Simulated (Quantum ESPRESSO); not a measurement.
# CrPdO2: parallel and opposed starts, part 2 of 2

Wanted: the moments of CrPdO2 and the energy of each order that was tried.

Quantum ESPRESSO 7.5; PBE with U = 3.5 eV on Cr d (ortho-atomic projectors); plane waves with GBRV 1.5 PBE potentials, no spin-orbit coupling.

So far, absolute magnetization (μB): step 2 (start 1: ferro +) 3.21.

### Step 4. Start 3: antiferro q=(0,0,1/2) +−

This order needs a doubled cell of 8 atoms.

The input, pw.in:

```
&CONTROL
  calculation = 'scf'
  prefix = 'pwscf'
  outdir = './tmp'
  pseudo_dir = './pseudo'
  disk_io = 'nowf'
/
&SYSTEM
  ibrav = 0
  celldm(1) = 8
  nat = 8
  ntyp = 4
  ecutwfc = 40
  ecutrho = 280
  nbnd = 55
  occupations = 'smearing'
  smearing = 'fd'
  degauss = 0.00367493
  nspin = 2
  starting_magnetization(1) = 0.2143
  starting_magnetization(2) = -0.2143
  starting_magnetization(3) = 0
  starting_magnetization(4) = 0
/
&ELECTRONS
  conv_thr = 1.6d-08
  electron_maxstep = 150
  mixing_beta = 0.3
/
ATOMIC_SPECIES
Cr1    51.9961 cr_pbe_v1.5.uspp.F.UPF
Cr2    51.9961 cr_pbe_v1.5.uspp.F.UPF
Pd    106.4200 pd_pbe_v1.4.uspp.F.UPF
O      15.9990 o_pbe_v1.2.uspp.F.UPF
CELL_PARAMETERS alat
   0.3477229035402    0.2007579119502    1.4218766217815
  -0.3477229035402    0.2007579119502    1.4218766217815
   0.0000000000000   -0.8030316478479    2.8437532435629
ATOMIC_POSITIONS crystal
Cr1     0.5000000000    0.5000000000    0.2500000000
Cr2     0.5000000000    0.5000000000    0.7500000000
Pd      0.0000000000    0.0000000000    0.0000000000
Pd      0.0000000000    0.0000000000    0.5000000000
O       0.8886740900    0.8886740900    0.4443370450
O       0.8886740900    0.8886740900    0.9443370450
O       0.1113259100    0.1113259100    0.0556629550
O       0.1113259100    0.1113259100    0.5556629550
K_POINTS automatic
10 10 5 0 0 0
HUBBARD {ortho-atomic}
U Cr1-3d 3.5000
U Cr2-3d 3.5000
```

On the command line:

```
OMP_NUM_THREADS=1 mpirun -n 4 pw.x -nk 4 -in pw.in > pw.out
```

Log:

```text
     [... lines left out ...]
Program PWSCF v.7.5 starts
     [... lines left out ...]
     number of atoms/cell      =            8
     [... lines left out ...]
     number of electrons       =        84.00
     number of Kohn-Sham states=           55
     kinetic-energy cutoff     =      40.0000  Ry
     charge density cutoff     =     280.0000  Ry
     scf convergence threshold =      1.6E-08
     [... lines left out ...]
      4 Sym. Ops., with inversion, found ( 2 have fractional translation)
     [... lines left out ...]
     number of k points=   141  Fermi-Dirac smearing, width (Ry)=  0.0037
     [... lines left out ...]
     iteration # 23     ecut=    40.00 Ry     beta= 0.30
     [... lines left out ...]
     Magnetic moment per site  (integrated on atomic sphere of radius R)
     atom   1 (R=0.192)  charge= 10.8813  magn=  2.4410
     atom   2 (R=0.192)  charge= 10.8813  magn= -2.4409
     atom   3 (R=0.196)  charge= 11.9992  magn= -0.0002
     atom   4 (R=0.196)  charge= 11.9992  magn= -0.0002
     atom   5 (R=0.192)  charge=  5.5020  magn= -0.0106
     atom   6 (R=0.192)  charge=  5.5020  magn=  0.0106
     atom   7 (R=0.192)  charge=  5.5020  magn= -0.0106
     atom   8 (R=0.192)  charge=  5.5020  magn=  0.0106
     [... lines left out ...]
     Tr[ns(  1)] (up, down, total) =   3.56883  0.58760  4.15642
     [... lines left out ...]
     Tr[ns(  2)] (up, down, total) =   0.58763  3.56880  4.15643
     [... lines left out ...]
     the Fermi energy is    13.2454 ev
!    total energy              =    -877.53198070 Ry
     estimated scf accuracy    <          8.3E-09 Ry
     smearing contrib. (-TS)   =      -0.00167871 Ry
     [... lines left out ...]
     total magnetization       =    -0.00 Bohr mag/cell
     absolute magnetization    =     6.24 Bohr mag/cell
     convergence has been achieved in  23 iterations
```

It took 15 min on 4 MPI ranks of AMD EPYC 7R43, shared host; peak memory 1.7 GiB; 59 min of CPU time.

Spin moment in the atom's sphere by atom:

| atom | spin moment in the atom's sphere (μB) |
| --- | --- |
| Cr1 | 2.44 |
| Cr2 | -2.44 |
| Pd3 | 0.00 |
| Pd4 | 0.00 |
| O5 | -0.01 |
| O6 | 0.01 |
| O7 | -0.01 |
| O8 | 0.01 |

Read from the output:

| Quantity | Value |
| --- | --- |
| smearing term TS | 0.02284 eV |
| magnetization | 0 μB |
| absolute magnetization | 6.237 μB |
| final state | antiferromagnetic |

### Step 5. Start 4: antiferro q=(1/2,1/2,1/2) +−

This order needs a doubled cell of 8 atoms.

The input, pw.in:

```
&CONTROL
  calculation = 'scf'
  prefix = 'pwscf'
  outdir = './tmp'
  pseudo_dir = './pseudo'
  disk_io = 'nowf'
/
&SYSTEM
  ibrav = 0
  celldm(1) = 8
  nat = 8
  ntyp = 4
  ecutwfc = 40
  ecutrho = 280
  nbnd = 55
  occupations = 'smearing'
  smearing = 'fd'
  degauss = 0.00367493
  nspin = 2
  starting_magnetization(1) = 0.2143
  starting_magnetization(2) = -0.2143
  starting_magnetization(3) = 0
  starting_magnetization(4) = 0
/
&ELECTRONS
  conv_thr = 1.6d-08
  electron_maxstep = 150
  mixing_beta = 0.3
/
ATOMIC_SPECIES
Cr1    51.9961 cr_pbe_v1.5.uspp.F.UPF
Cr2    51.9961 cr_pbe_v1.5.uspp.F.UPF
Pd    106.4200 pd_pbe_v1.4.uspp.F.UPF
O      15.9990 o_pbe_v1.2.uspp.F.UPF
CELL_PARAMETERS alat
   0.6954458070804    0.4015158239003    2.8437532435629
   0.0000000000000    0.4015158239003    2.8437532435629
   0.3477229035402   -0.2007579119738    2.8437532435629
ATOMIC_POSITIONS crystal
Cr1     0.7500000000    0.5000000000    0.5000000000
Cr2     0.2500000000    0.5000000000    0.5000000000
Pd      0.0000000000    0.0000000000    0.0000000000
Pd      0.5000000000    0.0000000000    0.0000000000
O       0.5556629550    0.8886740900    0.8886740900
O       0.0556629550    0.8886740900    0.8886740900
O       0.9443370450    0.1113259100    0.1113259100
O       0.4443370450    0.1113259100    0.1113259100
K_POINTS automatic
5 10 10 0 0 0
HUBBARD {ortho-atomic}
U Cr1-3d 3.5000
U Cr2-3d 3.5000
```

Log:

```text
     [... lines left out ...]
Program PWSCF v.7.5 starts
     [... lines left out ...]
     number of atoms/cell      =            8
     [... lines left out ...]
     number of electrons       =        84.00
     number of Kohn-Sham states=           55
     kinetic-energy cutoff     =      40.0000  Ry
     charge density cutoff     =     280.0000  Ry
     scf convergence threshold =      1.6E-08
     [... lines left out ...]
     12 Sym. Ops., with inversion, found ( 6 have fractional translation)
     [... lines left out ...]
     number of k points=    58  Fermi-Dirac smearing, width (Ry)=  0.0037
     [... lines left out ...]
     iteration # 14     ecut=    40.00 Ry     beta= 0.30
     [... lines left out ...]
[key lines of the parts left out:]
total energy              =    -877.53072172 Ry
total magnetization       =    -0.01 Bohr mag/cell
```

The job ended after 17 min (4 MPI ranks; peak memory 3 GiB).

Residual by cycle:

cycle, log10 residual and a bar from the least value:
```
        1        2.9 #############################
        2        3.2 ##############################
        3        2.6 ###########################
        4        2.3 #########################
        5        0.8 #################
        6        0.9 ##################
        8        0.4 ################
        9       -0.1 #############
       10       -1.3 #######
       11       -1.5 ######
       12       -1.6 #####
       13       -2.6
```

The run was cut off at its time limit.

After 13 cycles the residual stands at 0.0026.

### Step 6. The states side by side

An order is kept where moments of 0.15 μB or more survive with the typed signs; meshes match where a doubled cell samples the same k points as the first cell.

Orders:

| start | final state | typed order kept | energy over the lowest (meV a seeded atom) | largest site moment (μB) | net moment (μB a cell of the first run) | mesh matched | CPU time (s) |
| --- | --- | --- | --- | --- | --- | --- | --- |
| ferro + | ferromagnetic | yes | 6.004 | 2.471 | 2.878 | yes | 778.4 |
| antiferro q=(0,0,1/2) +- | antiferromagnetic | yes | 0 | 2.441 | 0 | yes | 3552 |

### Step 7. Occupations of the corrected shells in the lowest state

Occupations of the Hubbard shells:

| block | type | shell | spin | electrons | occupation numbers |
| --- | --- | --- | --- | --- | --- |
| 1 | Cr1 | 3d | up | 3.569 | 0.303 0.316 0.982 0.983 0.985 |
| 1 | Cr1 | 3d | down | 0.5876 | 0.048 0.059 0.060 0.207 0.214 |
| 2 | Cr2 | 3d | up | 0.5876 | 0.048 0.059 0.060 0.207 0.214 |
| 2 | Cr2 | 3d | down | 3.569 | 0.303 0.316 0.982 0.983 0.985 |

### Step 8. What came out

```
lowest state found      : antiferromagnetic (from antiferro q=(0,0,1/2) +-)
largest site moment     : 2.44 μB
next state with moments : ferromagnetic, 6.00 meV a seeded atom higher
```

The smearing terms TS of the orders run from 9.2 to 11 meV a seeded atom, so the differences would change at a smaller width: an order with a larger TS is lowered more by the smearing. This is the lowest of 2 collinear or spinless starts, no proof of the ground state. 2 further starts did not converge. A computed site moment is spin alone and hangs on the region that is counted: the program's spheres do not touch and miss the tail of the moment. Measured moments hold any orbital part as well, and belong to the order of the sample, which need not be the order of this run. The smearing term is large for its width, so states at the Fermi level are partly filled: at this level the cell is a metal or has a gap of a few widths at most.

Comparison with the measured values:

| quantity | measured | in the sphere | projected shell |
| --- | --- | --- | --- |
| moment (Cr) (μB) | 2.2 | 2.44 (+11.0 %) | 2.98 (+35.5 %) |

Measured values from arxiv:1403.2804 (2014).

**Verdict.** For the moment, of the levels listed nearest comes in the sphere (+11.0 %) and farthest projected shell (+35.5 %). No cell relaxation is part of this session.

[Logs and program files are shortened in this print: banners, set-up blocks, solver, clock and traceback lines can be left out without a mark of their own.]

[Logs are printed without paths, hosts, clocks, repeated set-up lines and the standing remarks that a program may print on its own settings, such as how far it seeks lower states.]

[Hosts, paths, dates, database ids (printed as entryN), source tags and the programs' standing remarks are cut or masked in the printed files.]

[Where a cell is said to come from a database of computed structures, the database is the Materials Project.]
